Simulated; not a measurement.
# ZnF2 (P4_2/mnm): Cl_F, q = 0, part 2 of 2

Wanted: the geometry of Cl_F at charge 0 in ZnF2 (P4_2/mnm), and the states that it brings. We take a cell of 72 host atoms with 1 F taken out and 1 Cl put in.

Plane-wave PAW DFT, PBEsol; relaxation and single points of a defect supercell.

So far: The starting structure; Geometry, PBEsol.

## 3. Single point on the relaxed structure

Level of this step: plane-wave PAW DFT, PBEsol; single point of a neutral defect supercell on the structure relaxed with PBEsol.

The relaxed structure is kept and the sampling changed to a 2×2×2 shifted mesh. This run also reports how far each state near the gap is spread.

The sampling is now a 2×2×2 shifted mesh.

Input file q0.point/input.yaml:

```yaml
crystal:
  checkpoint: "../q0.relax.run"
  host: checkpoint
basis:
  ecutwfc: 420
  xc_grid: 2
hamiltonian:
  xc: pbesol
kpoints:
  mp_grid: { grid: [2, 2, 2], shift: [0.5, 0.5, 0.5] }
scf:
  occupations: { method: fermi_dirac, width: 0.01 }
  max_iter: 100
output:
  forces: true
  eigenvalues: true
  charged_corrections:
    epsilon: [2.57, 2.57, 2.68]
    static_epsilon: [8.79, 8.79, 6.75]
    defect_position: [0.401918, 0.598082, 0.5]
  eigenstates: { localisation: true }
  populations: true
  band_densities: [{ bands: [v1, v1] }, { bands: [c1, c1] }]
  write_density: true
  write_potential: true
  volumetric_format: npy
  elf: true
checkpoint:
  read: "../q0.relax.run"
  write: "../q0.point.run"
  compress: false
  write_wavefunctions: false
  write_every: 100000
```

Command:

```console
$ dft run input.yaml --threads 4 --pin off --max-ram 7536MiB --backend cpu --events-out ev --progress --plain --runs-dir out
```

Numbers of over 12 decimals in the logs are rounded to 6 here.

What it wrote:

```text
[...]
crystal.checkpoint: the structure is that of <dir>, a `relax` run, at its step 5: its result, under pbesol at a charge of 0 e; 72 atoms read, 0 with a starting moment; crystal.structure_sha256 for this input is
[...]
Crystal: 72 atoms, lattice volume = 835.407 Å³
Basis set: ecut = 420 eV, 16327 PW (Γ), exchange–correlation on 128×128×128 points (8 copies of the dense FFT grid, shifted against one another)
Bands: 384, of which v1, the nominal top of the filled ones, is band 312 counted from 1 (311 counted from 0)
Symmetry: 1 space group operations
[...]
k-points: 4 of 8 (time reversal used)
[...]
Stability of the state it starts from, as read at its close in the unpolarized treatment: not read negative (Ritz values of 1 − χ₀K, real part plus size of imaginary part, from 1.0 to 1.5, by its mixing steps under no symmetry)
[...]
iter 1 solved again at ethr=5.97e-8 eV; its pass at ethr=3.10e-3 eV (dr2=3.72e-4 eV) is discarded
[...]
SCF iter   4: F=-117454.659429 eV  HF=-117454.659429 eV  |F-HF|=6.34e-9  |Δ(HF+E_count)|=   1.57e-7  Δρ=1.47e-6  dr2=1.34e-8  ethr=1.60e-11  ⟨swp⟩=7.0  Hψ=9960  notcnv=0
SCF 1 converged in 4 iterations: F = -117454.659429 eV  dr2 = 1.34e-8
[...]
SCF converged after 4 iterations
Free energy (F): -117454.659429 eV
[...]
Internal energy: -117454.659429 eV  (E = F + TS)
E sigma→0 (E₀):  -117454.659429 eV
Fermi energy:    5.909469 eV
[...]
--- Forces (eV/Å), atoms counted from 1 ---
  atom   1  Zn     0.00069271     0.00049136    -0.00011572
  atom   2  Zn     0.00038780    -0.00043042     0.00001221
  [... 6 atoms left out ...]
  atom   9  F      0.00004669     0.00005825     0.00091434
  [... 5 atoms left out ...]
  atom  15  F      0.00010492     0.00070500     0.00091009
  [... 9 atoms left out ...]
  atom  25  Zn    -0.00100716     0.00084532    -0.00024346
  [... 1 atom left out ...]
  atom  27  F     -0.00010949    -0.00010258     0.00209242
  atom  28  Cl     0.00304590    -0.00118713     0.00030375
  [... 19 atoms left out ...]
  atom  48  F     -0.00048717     0.00022285     0.00021572
  [... 13 atoms left out ...]
  atom  62  Zn    -0.00167718     0.00100205     0.00069447
  [... 2 atoms left out ...]
  atom  65  F     -0.00012730    -0.00120712    -0.00130612
  [... 2 atoms left out ...]
  atom  68  Zn    -0.00092549     0.00164926    -0.00089842
  [... 2 atoms left out ...]
  atom  71  F      0.00052931    -0.00069897    -0.00098227
  [... 1 atom left out ...]
  max |Σ_I F_I| component: 7.07e-6 eV/Å
--- Band table (eV) ---
[...]
[... further k-points left out ...]
--- Löwdin populations: 72 sites ---
  site symbol       q [e]
     0     Zn     10.4626
     1     Zn     10.4608
  [... 6 atoms left out ...]
     8      F      7.7066
  [... 5 atoms left out ...]
    14      F      7.7066
  [... 9 atoms left out ...]
    24     Zn     10.4911
  [... 1 atom left out ...]
    26      F      7.7072
    27     Cl      7.5367
  [... 19 atoms left out ...]
    47      F      7.7064
  [... 13 atoms left out ...]
    61     Zn     10.4911
  [... 2 atoms left out ...]
    64      F      7.7066
  [... 2 atoms left out ...]
    67     Zn     10.4911
  [... 2 atoms left out ...]
    70      F      7.7066
  [... 1 atom left out ...]
  spilling = 0.005039 (of n_electrons = 624.000000)
--- Band densities, each state counted as filled ---
  window                                       electrons  max residual (eV)  cut levels
  bands: [v1, v1]                               2.000000             3.0e-9           0
  bands: [c1, c1]                               2.000000             1.9e-5           0
```

The job ended after 2.5 min (4 threads of Arm Neoverse V1, shared host; peak memory 5.2 GiB).

The column dr2 measures how far the density is from self-consistency, as an energy; F and HF (Harris–Foulkes) agree once it is small.

Under PBEsol at a 2×2×2 shifted mesh the largest force component on this structure is 0.00 eV/Å.

States next to the filling edge at the first k-point, on the run's own zero (eigenstates.tsv). The participation number counts the atoms that a state is spread over, of 72; bands count from 0.

| spin | band | energy (eV) | occupation | participation | largest share on | share |
| --- | --- | --- | --- | --- | --- | --- |
| both | 306 | 3.572 | 2.00 | 19.5 | Cl28 | 0.20 |
| both | 307 | 3.602 | 2.00 | 33.4 | Zn49 | 0.06 |
| both | 308 | 3.659 | 2.00 | 55.2 | Zn43 | 0.05 |
| both | 309 | 3.678 | 2.00 | 30.3 | Cl28 | 0.13 |
| both | 310 | 3.731 | 2.00 | 17.1 | Cl28 | 0.19 |
| both | 311 | 3.914 | 2.00 | 14.0 | Cl28 | 0.19 |
| both | 312 | 7.908 | 0.00 | 69.5 | Zn7 | 0.02 |
| both | 313 | 9.233 | 0.00 | 59.3 | Zn56 | 0.04 |
| both | 314 | 9.245 | 0.00 | 61.8 | Zn50 | 0.03 |
| both | 315 | 9.339 | 0.00 | 65.4 | Zn2 | 0.03 |
| both | 316 | 10.102 | 0.00 | 66.3 | Zn7 | 0.02 |

Under PBEsol at the first k-point of a 2×2×2 shifted mesh, the highest filled state is spread over 14 of 72 atoms, and the lowest empty one, 3.99 eV above it, is spread over 70 of 72 atoms.

Löwdin populations of the atoms near the centre, and their excess over far atoms of the same element, which can also hold differences between inequivalent host sites (the log counts sites from 0):

| atom | distance from the centre (Å) | electrons | excess |
| --- | --- | --- | --- |
| Cl28 | 0.07 | 7.537 | - |
| Zn62 | 2.21 | 10.491 | 0.030 |
| Zn68 | 2.22 | 10.491 | 0.030 |
| Zn25 | 2.29 | 10.491 | 0.030 |
| F48 | 2.72 | 7.706 | 0.001 |
| F65 | 2.95 | 7.707 | 0.002 |
| F71 | 2.96 | 7.707 | 0.002 |
| F9 | 2.96 | 7.707 | 0.001 |

Smooth density of the highest filled band in the ab plane at fractional z = 0.500, through the centre, with atoms of Zn and F and Cl within 0.45 Å of it.

Ten steps, logarithmic in the rise over the least value, from '_' (0.00 × 1e-1 Å⁻³) to '@' (8.67 × 1e-1 Å⁻³), each cell a mean:
```
..----______________________________________________
::++++--..__________________....____________________
__..++++::____________________....__________________
____::::::==....____________________________________
________++%%%%==____________________________________
________--%%@@**......________________::..__________
________..==**++::----::______________....__________
____________..::==**++--____________________________
____________..--**##**::--::________________________
____________..--++++--****--..________________....__
______________....::**##**==..______________________
__________________::++++==::________________________
__________________..::::::__..::..__________________
____..______________________==**==..________________
____....____________________--++**==..______________
______________________________::++--________________
________________________________....::--::__________
____________::..____________________--**++..________
____________....____________________::++++--________
________________________________________::..________
____________________..______________________::--____
____________________..______________________::----..
______________________________________________::--..
__..________________________________________________
```
Columns run along a (9.4 Å), rows up along b (9.4 Å). Atoms in or near the plane, at fractional coordinates: Zn at (0.25, 0.25), F at (0.40, 0.10), F at (0.10, 0.40), Zn at (0.23, 0.77), Cl at (0.40, 0.60), F at (0.09, 0.91), Zn at (0.75, 0.25), F at (0.90, 0.10), F at (0.61, 0.39), Zn at (0.75, 0.75), F at (0.90, 0.60), F at (0.60, 0.90).

Smooth density of the lowest empty band in the ab plane at fractional z = 0.500, through the centre, with atoms of Zn and F and Cl within 0.45 Å of it.

Ten even steps from '_' (-0.55 × 1e-2 Å⁻³) to '@' (2.72 × 1e-2 Å⁻³), each cell a mean:
```
..::--::....::::::::::::::::..::::....::::::::::::::
..++@@++..::::::::::::::::..--%%**::..::::::::::::::
..==##==::::--::::::::::::..--##**::::::::::::::::..
....::::::--------::::::......::::::::------::::::::
....::::--::..::--::::..........::----::------::::::
::::::----..__::--::::........::::--::__..----::::::
::::::----::::----::..........::::--::....----::::..
..::::::------::::::::::::....::::----------::......
..::::::::::::::::::--==--....::::::----::::::==--..
..::::::::::....::--::==--....::::::::::::..--@@%%::
::::::::::......::====--::..::::::::::::....::====..
::::::............::::::..::::::......::..........::
::..::::................::::............::::::::::::
..--%%++::..::::::....::::..::====::..::::::::::::::
..--%%++::::::::::::::::::..::##%%--..::::::::::::::
....::::::::------::::::::....----::::------::::::::
......::----::::----::::::........::--::::----::::::
::::::::--::____----::::::..::::::--::__..----::::::
::::::::----....----::::....::::::--::....----::::..
..::::::----------::........::::::--------::::......
..::::::::----::::::==--....::::::::----::::::++==..
..::::::::::::::..--@@%%::..::::::::::::::..==@@##::
::::::::::::::::..::==--..::::::::::::::....::==--..
::::......::::::........::::::::....::::..........::
```
Columns run along a (9.4 Å), rows up along b (9.4 Å). Atoms in or near the plane, at fractional coordinates: Zn at (0.25, 0.25), F at (0.40, 0.10), F at (0.10, 0.40), Zn at (0.23, 0.77), Cl at (0.40, 0.60), F at (0.09, 0.91), Zn at (0.75, 0.25), F at (0.90, 0.10), F at (0.61, 0.39), Zn at (0.75, 0.75), F at (0.90, 0.60), F at (0.60, 0.90).

Valence density in the ab plane at fractional z = 0.500, through the centre, with atoms of Zn and F and Cl within 0.45 Å of it. It is the smooth field of the valence electrons, not physical close to the nuclei.

Values in e/Å³, 13 rows by 16 columns, each cell a mean:
```
 1  6  2  0  0  0  0  0  1  4  2  0  0  0  0  0
 1  6  2  0  0  0  0  0  1  7  3  0  0  0  0  0
 0  0  1 13  7  0  0  0  0  0  0  4  7  0  0  0
 0  0  0  7  4  0  0  0  0  0  0  7 13  1  0  0
 0  0  0  0  0  1  1  1  0  0  0  0  0  1  5  2
 0  0  0  0  0  1  1  1  0  0  0  0  0  1  7  2
 0  1  1  0  0  0  1  0  0  1  0  0  0  0  0  0
 1  8  5  0  0  0  0  0  1  7  5  0  0  0  0  0
 0  2  1  1  1  0  0  0  0  3  2  1  1  0  0  0
 0  0  0  8 18  1  0  0  0  0  0  7 18  1  0  0
 0  0  0  1  3  1  1  0  0  0  0  2  3  1  1  0
 0  0  0  0  0  2  9  3  0  0  0  0  0  2  9  3
 0  0  0  0  0  1  2  1  0  0  0  0  0  1  2  1
```
Columns run along a (9.4 Å), rows up along b (9.4 Å). Atoms in or near the plane, at fractional coordinates: Zn at (0.25, 0.25), F at (0.40, 0.10), F at (0.10, 0.40), Zn at (0.23, 0.77), Cl at (0.40, 0.60), F at (0.09, 0.91), Zn at (0.75, 0.25), F at (0.90, 0.10), F at (0.61, 0.39), Zn at (0.75, 0.75), F at (0.90, 0.60), F at (0.60, 0.90).

From the caveats of place-levels on the PBEsol run of this state at a 2×2×2 shifted mesh, each cut to its opening words:

- charge 0: its displacements don't fall off away from the defect: farther atoms stand 0.042 Å off the host's places

## 4. Results

```json
{"charge": "0", "total moment": "none, the run has no spin polarisation", "energy gained in the first finished relaxation of this state as set up": "1.76 eV, from the randomly displaced start", "largest displacement from the ideal sites": "0.27 Å", "neighbours of Cl28": "Zn 2.23, Zn 2.26, Zn 2.26, F 2.78, F 2.96, F 2.96, F 2.97, F 2.97, F 2.98, F 2.98, F 3.00, F 3.00 Å", "move of Cl28 off its site": "0.07 Å", "highest filled state at the first k-point": "spread over 14 of 72 atoms", "lowest empty state at the first k-point": "3.99 eV above it, spread over 70 of 72 atoms"}
```

What this shows: At charge 0 the cell relaxes by 1.76 eV from its start (a figure that depends in part on that start) in its first finished relaxation; after the last one (PBEsol) atoms stand up to 0.27 Å from the ideal sites; at the first k-point the highest filled state is spread over 14 of 72 atoms and the lowest empty one lies 3.99 eV above it. place-levels (PBEsol) holds charge 0 at 0 μB, and puts (+1/0) at 0.00 eV (with band filling) and (0/−1) at 3.48 eV (with band filling) above the valence top, with a gap of 3.45 eV. The energy fell by 1.760 eV from the randomly displaced start; against the sites as typed, Zn25 ends farthest off, by 0.27 Å, once the mean shift is taken out. What this leaves open: PBEsol makes the gap too small and tends to spread out bound carriers.

[Logs are printed without paths, hosts, clocks, repeated set-up lines and the standing remarks that a program may print on its own settings, such as how far it seeks lower states.]

[Hosts, paths, dates, database ids (printed as entryN), source tags and the programs' standing remarks are cut or masked in the printed files.]

[A defect's name tells the site on which it was built; relaxed atoms can leave that site.]

[For some hosts the program warned that the k-mesh of the response run may be too coarse for force constants and the static dielectric constant; such warnings are not shown here.]
